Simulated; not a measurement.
**Moving the knobs of a GW run on CuCl (Nantokite)**

Aim: change settings of a G0W0 run on CuCl (Nantokite) and see what moves.

Calculated with an electronic-structure code; G0W0 on PBE, plane waves, PAW; PAW set soft_1.

The database entry behind the starting cell differs from later determinations by our own check (0.1 to 0.3 % short, probably kX units), so it need not match the best structure at ambient conditions.

In doubt: one-shot GW on d or f shells is unsure, so the values of those runs are not to be relied on.

## Step 1: The structure

Symmetry: F-43m, No. 216, cubic system. The conventional cell has a = 5.406 Å, b = 5.406 Å, c = 5.406 Å, α = 90.00°, β = 90.00°, γ = 90.00°. Nearest to Cu lie 4 Cl at 2.34 Å. Nearest to Cl lie 4 Cu at 2.34 Å. Farther neighbours and most contacts between anions are not listed.

Structure file:

```cif
data_structure
_symmetry_space_group_name_H-M 'F-43m'
_symmetry_Int_Tables_number 216
_cell_length_a 5.4057
_cell_length_b 5.4057
_cell_length_c 5.4057
_cell_angle_alpha 90.000
_cell_angle_beta 90.000
_cell_angle_gamma 90.000
_cell_volume 157.96
loop_
_atom_site_label
_atom_site_type_symbol
_atom_site_symmetry_multiplicity
_atom_site_Wyckoff_symbol
_atom_site_fract_x
_atom_site_fract_y
_atom_site_fract_z
_atom_site_occupancy
Cu1 Cu 4 a 0.00000 0.00000 0.00000 1
Cl1 Cl 4 d 0.25000 0.25000 0.75000 1
```

The cell and positions come from the Crystallography Open Database and are kept as given unless a step says otherwise.

## Step 2: The base run: 4×4×4 mesh, 117 empty bands, screening to 120 eV, PAW set soft_1 files

Now the one-shot GW correction: screening in the RPA, then the self-energy of the levels asked for. This step takes PAW set soft_1 files.

Contents of input.yaml:

```yaml
crystal:
  lattice:
    - [0.0, 2.70285, 2.70285]
    - [2.70285, 0.0, 2.70285]
    - [2.70285, 2.70285, 0.0]
  atoms:
    - { symbol: Cu, position: [0.0, 0.0, 0.0] }
    - { symbol: Cl, position: [0.25, 0.25, 0.25] }
kpoints:
  mp_grid: { grid: [4, 4, 4] }
hamiltonian:
  xc: pbe
  pseudopotentials: { kind: paw, paw: { folder: soft_1 } }
scf:
  occupations: { method: fixed }
gw:
  n_empty_bands: 117
  ecut_chi: 120
  qp_bands: [v2, c2]
  qp_kpoints: band_edges
  screening: { model: contour_deformation }
```

On the command line:

```console
$ dft run input.yaml --threads 3 --pin off --max-ram 92160MiB --backend cuda --events-out ev --progress --plain --runs-dir out --devices 1 --max-vram 13GiB
```

Numbers of over 12 decimals in the logs are rounded to 6 here.

Log:

```text
GPUs: using 1 of 1 available (devices: 1).
Engine: dft, x86_64-unknown-linux-gnu
Pseudopotentials: kind: paw
Pseudopotential: Cu, paw, valence charge 19, recommended cutoff 420 eV (normal), soft_1/Cu.paw
Pseudopotential: Cl, paw, valence charge 7, recommended cutoff 420 eV (normal), soft_1/Cl.paw
Functional definition: PBE
  parameter kappa = 0.804
  parameter beta = 0.066725
  exchange = pbe_x(kappa = kappa, mu = beta*pi^2/3)
  correlation = pbe_c(beta = beta)
device memory: the entry about to start is reckoned to put 0.8 GiB on a device that reports 53.0 GiB free (of which the cap on the GPU budget leaves the run 13.0 GiB)
GPU FFT provider: cuFFT
GPU libraries: cuBLAS 13.8.2, cuFFT 12.4.0, cuSOLVER 12.3.4
Crystal: 2 atoms, lattice volume = 39.491 Å³
Basis set: ecut = 420 eV, 749 PW (Γ)
Bands: 17, of which v1, the nominal top of the filled ones, is band 13 counted from 1 (12 counted from 0)
Symmetry: 24 space group operations
Space group: F-43m (ITA 216), of the structure as read, at distance tolerance 3.4e-5 Å
k-points: 8 of 64 (time reversal used)
Non-local potential: Cu, projectors of the file, l = 0: 3, l = 1: 2, l = 2: 3, l = 3: 1
Non-local potential: Cl, projectors of the file, l = 0: 2, l = 1: 2, l = 2: 1
PAW form: soft (Blöchl's): semilocal exchange-correlation on the pseudo side does not see the compensation charge
PAW one-centre angular grid: Cu, 590 points (default); XC on 64 Gauss nodes
PAW one-centre angular grid: Cl, 110 points (default); XC on 64 Gauss nodes
Initial density: superposition of atomic densities (chi_scale 0.1, normalization cell, long waves kept (reshape's long-wave potential 0.00 eV rms))
Initial wavefunctions: pseudopotential atomic-orbital guess
GPU buffer pool allocated for 19683 grid points (all kernels)
GPU transforms: local potential and band sums: pruned to the plane-wave sphere, on 25×25×25
Functional: x = pbe(κ = 0.804, μ = 0.219515), c = pbe(β = 0.066725)
SCF iter   1: F=—  HF=-7706.272057 eV  |F-HF|=—  |Δ(HF+E_count)|=         —  Δρ=1.01e-1  dr2=3.35e0  ethr=3.10e-3  ⟨swp⟩=4.8  Hψ=605  notcnv=0  defer=14
preconditioner: auto → none  [insulator: Δε(μ)=1.816 eV  Ē_g=11.491 eV  n_scr=14 (ndim 8)  ℏωp=25.1 eV  f_vac=0.098  ε∞_Penn≈5.8]
SCF iter   2: F=—  HF=-7706.564403 eV  |F-HF|=—  |Δ(HF+E_count)|=   2.92e-1  Δρ=1.66e-1  dr2=6.39e0  ethr=3.10e-3  ⟨swp⟩=3.9  Hψ=382  notcnv=0  defer=11
SCF iter   3: F=—  HF=-7705.430945 eV  |F-HF|=—  |Δ(HF+E_count)|=    1.13e0  Δρ=3.05e-2  dr2=1.41e-1  ethr=3.10e-3  ⟨swp⟩=3.0  Hψ=322  notcnv=0  defer=14
SCF iter   4: F=—  HF=-7705.420835 eV  |F-HF|=—  |Δ(HF+E_count)|=   1.01e-2  Δρ=2.09e-2  dr2=8.21e-2  ethr=5.44e-4  ⟨swp⟩=2.0  Hψ=255  notcnv=0  defer=14
[...]
gw.qp_kpoints: band_edges: 7 of 8 stored k-points solved, in 1 pass; an edge of the gap read off the rows below is read off those points alone
    valence top: of the k-points left out ik 4 came nearest to being solved in a further pass, in band 13 (counted from 1, as in the quasiparticle table): it holds the edge there only if its correction is more favourable than any solved in that band by at least 0.826 eV; those differ by 0.032 eV
    conduction bottom: of the k-points left out ik 4 came nearest to being solved in a further pass, in band 14 (counted from 1, as in the quasiparticle table): it holds the edge there only if its correction is more favourable than any solved in that band by at least 3.409 eV; those differ by 0.292 eV
  `?` marks the rows in doubt; gw_qp.tsv's column doubts and the gw_qp event give each row's grounds
    ik  band        ε_KS         Σx   Σc(E_QP)       V_xc       Z   E_QP_lin       E_QP  E_QP is
     0    12      7.3057   -42.0782     7.3836   -34.2107  0.6085     6.7267     6.8218  root ?
     0    13      7.3057   -42.0782     7.3836   -34.2107  0.6085     6.7267     6.8218  root ?
     0    14      7.8418    -7.2825    -4.2780   -11.7566  0.6792     8.0464     8.0380  root
     0    15     13.9456    -6.4766    -4.9330   -11.7871  0.6629    14.3674    14.3230  root
     1    12      7.0485   -42.3346     7.6502   -34.1875  0.6042     6.4444     6.5515  root ?
     1    13      7.0485   -42.3346     7.6502   -34.1875  0.6042     6.4444     6.5515  root ?
     1    14      9.5018    -7.9441    -4.4715   -12.6924  0.6727     9.7979     9.7786  root
     1    15     13.3109    -7.1870    -4.7561   -12.2520  0.6604    13.6449    13.6199  root
     2    12      6.7389   -41.9658     7.8301   -33.6267  0.5999     6.1079     6.2299  root ?
     2    13      6.7389   -41.9658     7.8301   -33.6267  0.5999     6.1079     6.2299  root ?
     2    14     10.1842    -7.8309    -4.5637   -12.7326  0.6729    10.5547    10.5221  root
     2    15     14.1113    -8.1143    -4.9057   -13.2252  0.6465    14.3257    14.3165  root
     3    12      6.7012   -42.8922     8.0555   -34.3313  0.5962     6.0798     6.1957  root ?
     3    13      6.7012   -42.8922     8.0555   -34.3313  0.5962     6.0798     6.1957  root ?
     3    14     10.1219    -8.6217    -4.3124   -13.1787  0.6682    10.3807    10.3665  root
     3    15     12.2513    -7.4704    -4.6668   -12.5142  0.6679    12.6723    12.6283  root
[...]
5    14     11.2432    -8.5102    -4.9932   -13.9213  0.6638    11.7217    11.6611  root
     5    15     13.1791    -8.5786    -4.2495   -13.0489  0.6591    13.4108    13.3998  root
[...]
6    13      6.1970   -44.2736     8.7952   -34.9628  0.5827     5.5516     5.6813  root ?
     6    14     10.7227   -10.8568    -3.2852   -14.2677  0.6710    10.8514    10.8484  root
     6    15     11.7412   -10.8976    -4.4116   -15.7530  0.6624    12.2589    12.1850  root
     7    12      6.1833   -46.1823     9.2200   -36.4493  0.5788     5.5452     5.6703  root ?
     7    13      6.5155   -44.6481     8.5791   -35.5554  0.5911     5.8744     6.0018  root ?
     7    14     12.3384   -10.5477    -3.7371   -14.4885  0.6634    12.5511    12.5420  root
     7    15     12.5049    -9.6989    -5.4432   -15.6656  0.6514    13.1860    13.0284  root ?
[key lines of the parts left out:]
SCF converged after 10 iterations
Free energy (F): -7705.424478 eV
Fermi energy:    7.305731 eV
```

It took 16 s on 1 × NVIDIA H100 80GB HBM3 (shared by 6 runs) with 3 threads of AMD EPYC 7R13 (Zen 3), shared host; peak memory 1 GiB.

Reading the cycles: dr2 is the Hartree energy of the density residual (eV), the measure of convergence; HF is the Harris–Foulkes estimate of the energy, which meets the free energy F at convergence.

Numbers from this step:

| Property | Result |
| --- | --- |
| bands summed | 130 |
| RPA ε∞ on this mesh (eigenvalues) | 13.29, 13.29, 13.29 |
| plane waves in the screening matrix | 113 |
| q-points in the mesh | 64 |
| G0W0 gap on the mesh | 1.216 eV |
| k of the valence top | 0, 0, 0 |
| k of the conduction bottom | 0, 0, 0 |
| starting gap on the mesh | 0.5360 eV |
| Z at the valence top | 0.6085 |
| Z at the conduction bottom | 0.6792 |
| least direct G0W0 gap on the computed points | 1.216 eV |

The gap on the mesh goes from 0.54 eV to 1.22 eV, a correction of +0.68 eV. The program marks an edge row as in doubt. Between the two edge states, bare exchange in place of the xc potential would open the gap by 12.34 eV, and correlation takes back 11.66 eV.

## Step 3: Variant: wider window of levels

Changes to input.yaml since step 2:

```diff
@@ -16,6 +16,6 @@
 gw:
-  n_empty_bands: 117
-  ecut_chi: 120
-  qp_bands: [v2, c2]
-  qp_kpoints: band_edges
+  n_empty_bands: 89
+  ecut_chi: 100
+  qp_bands: [v8, c4]
+  qp_kpoints: [[0, 0, 0]]
   screening: { model: contour_deformation }
```

Log:

```text
GPUs: using 1 of 1 available (devices: 1).
[...]
GPU FFT provider: cuFFT
GPU libraries: cuBLAS 13.8.2, cuFFT 12.4.0, cuSOLVER 12.3.4
Crystal: 2 atoms, lattice volume = 39.491 Å³
Basis set: ecut = 420 eV, 749 PW (Γ)
Bands: 17, of which v1, the nominal top of the filled ones, is band 13 counted from 1 (12 counted from 0)
Symmetry: 24 space group operations
[...]
k-points: 8 of 64 (time reversal used)
[...]
GPU buffer pool allocated for 19683 grid points (all kernels)
[...]
SCF iter   1: F=—  HF=-7706.272057 eV  |F-HF|=—  |Δ(HF+E_count)|=         —  Δρ=1.01e-1  dr2=3.35e0  ethr=3.10e-3  ⟨swp⟩=4.8  Hψ=605  notcnv=0  defer=14
[...]
SCF iter  10: F=-7705.424478 eV  HF=-7705.424478 eV  |F-HF|=9.65e-9  |Δ(HF+E_count)|=   3.15e-8  Δρ=6.78e-6  dr2=1.32e-8  ethr=3.85e-10  ⟨swp⟩=4.8  Hψ=539  notcnv=0
SCF 1 converged in 10 iterations: F = -7705.424478 eV  dr2 = 1.32e-8
[...]
NSCF: frozen V_eff on 8 k-points
[...]
G₀W₀ screening: q 1/8
[... further progress lines ...]
[...]
SCF converged after 10 iterations
Free energy (F): -7705.424478 eV
[...]
Internal energy: -7705.424478 eV  (E = F + TS)
E sigma→0 (E₀):  -7705.424478 eV
Fermi energy:    7.305731 eV
[...]
--- Band table (eV; the first three rows and the last of 8) ---
  k-point 0: bands = [... 9 lower, 5.8076, 7.3057, 7.3057, 7.3057, 7.8418, 13.9456, 13.9456, 13.9456]
  k-point 1: bands = [... 9 lower, 5.7994, 6.4631, 7.0485, 7.0485, 9.5018, 13.3109, 14.4479, 14.4479]
  k-point 2: bands = [... 9 lower, 5.8800, 5.9350, 6.7389, 6.7389, 10.1842, 14.1113, 14.3788, 14.3788]
  k-point 7: bands = [... 9 lower, 5.7157, 5.9832, 6.1833, 6.5155, 12.3384, 12.5049, 14.6935, 15.0740]
[...]
0     6      2.3490   -26.1157     5.5231   -20.0967  0.5929     1.7571     1.8530  root ?
     0     7      2.3490   -26.1157     5.5231   -20.0967  0.5929     1.7571     1.8530  root ?
     0     8      2.3490   -26.1157     5.5231   -20.0967  0.5929     1.7571     1.8530  root ?
     0     9      5.8076   -44.7864     9.0302   -35.1923  0.5790     5.1193     5.2438  root ?
     0    10      5.8076   -44.7864     9.0302   -35.1923  0.5790     5.1193     5.2438  root ?
     0    11      7.3057   -42.0782     7.3737   -34.2107  0.6093     6.7086     6.8119  root ?
     0    12      7.3057   -42.0782     7.3737   -34.2107  0.6093     6.7086     6.8119  root ?
     0    13      7.3057   -42.0782     7.3737   -34.2107  0.6093     6.7086     6.8119  root ?
     0    14      7.8418    -7.2825    -4.2401   -11.7566  0.6794     8.0886     8.0759  root
     0    15     13.9456    -6.4766    -4.8991   -11.7871  0.6629    14.4141    14.3568  root
     0    16     13.9456    -6.4766    -4.8991   -11.7871  0.6629    14.4141    14.3568  root
     0    17     13.9456    -6.4766    -4.8991   -11.7871  0.6629    14.4141    14.3568  root
```

Wall time 14 s (1 × NVIDIA H100 80GB HBM3 (shared by 6 runs) with 3 threads); peak memory 1 GiB; 5.4 s of CPU time.

Absolute levels on the run's own zero. QP, by row:

| k index | band | KS (eV) | Sigma_x (eV) | Sigma_c (eV) | Vxc (eV) | Z | QP linearised (eV) | QP (eV) | source | doubts |
| --- | --- | --- | --- | --- | --- | --- | --- | --- | --- | --- |
| 0 | 6 | 2.349 | -26.12 | 5.523 | -20.1 | 0.5929 | 1.757 | 1.853 | root | z_under_floor,sigma_c_rises |
| 0 | 7 | 2.349 | -26.12 | 5.523 | -20.1 | 0.5929 | 1.757 | 1.853 | root | z_under_floor,sigma_c_rises |
| 0 | 8 | 2.349 | -26.12 | 5.523 | -20.1 | 0.5929 | 1.757 | 1.853 | root | z_under_floor,sigma_c_rises |
| 0 | 9 | 5.808 | -44.79 | 9.03 | -35.19 | 0.579 | 5.119 | 5.244 | root | z_under_floor,energies_apart,sigma_c_rises |
| 0 | 10 | 5.808 | -44.79 | 9.03 | -35.19 | 0.579 | 5.119 | 5.244 | root | z_under_floor,energies_apart,sigma_c_rises |
| 0 | 11 | 7.306 | -42.08 | 7.374 | -34.21 | 0.6093 | 6.709 | 6.812 | root | energies_apart,sigma_c_rises |
| 0 | 12 | 7.306 | -42.08 | 7.374 | -34.21 | 0.6093 | 6.709 | 6.812 | root | energies_apart,sigma_c_rises |
| 0 | 13 | 7.306 | -42.08 | 7.374 | -34.21 | 0.6093 | 6.709 | 6.812 | root | energies_apart,sigma_c_rises |
| 0 | 14 | 7.842 | -7.282 | -4.24 | -11.76 | 0.6794 | 8.089 | 8.076 | root |  |
| 0 | 15 | 13.95 | -6.477 | -4.899 | -11.79 | 0.6629 | 14.41 | 14.36 | root |  |
| 0 | 16 | 13.95 | -6.477 | -4.899 | -11.79 | 0.6629 | 14.41 | 14.36 | root |  |
| 0 | 17 | 13.95 | -6.477 | -4.899 | -11.79 | 0.6629 | 14.41 | 14.36 | root |  |

Against the base:

| setting | base | variant |
| --- | --- | --- |
| empty bands | 117 | 89 |
| screening cutoff (eV) | 120 | 100 |
| levels asked | v2 to c2 | v8 to c4 |
| points asked | band edges | [[0, 0, 0]] |

## Step 4: Summary of results

```
base                   : 1.22 eV, 16 s
wider window of levels : direct gap at the listed points 1.26 eV, 14 s
```

Wider window of levels: only the listed points were computed; the least direct gap there is 1.26 eV, with empty bands, screening cutoff, levels asked and points asked changed against the base. All runs here use a coarse mesh and modest cutoffs; they test settings and are not final values. The 4×4×4 mesh is coarse for this cell (its supercell is 15 Å along the shortest edge). The RPA ε∞ on it, from the PBE start, is 13.29; such meshes misread the long-range screening, most where the gap is narrow. A d shell, filled or nearly so, lies near the gap. One-shot GW converges very slowly in bands there, not always from below, and on a semilocal start the gap tends to come out low; starts rich in exact exchange can overshoot instead. The program marks a band-edge row as in doubt, so the gap is less sure than its digits.

[Paths, hosts, dates, memory and timing lines, banners, echoed tables and standing remarks are left out of the program output.]

[Logs are printed without paths, hosts, clocks, repeated set-up lines and the standing remarks that a program may print on its own settings, such as how far it seeks lower states.]

[Runs of the session that timed out or met a known fault of the program may be left out.]

[Cells called generated may have been cut or substituted from an entry of the Crystallography Open Database or the Materials Project.]

[Hosts, paths, dates, database ids (printed as entryN), source tags and the programs' standing remarks are cut or masked in the printed files.]
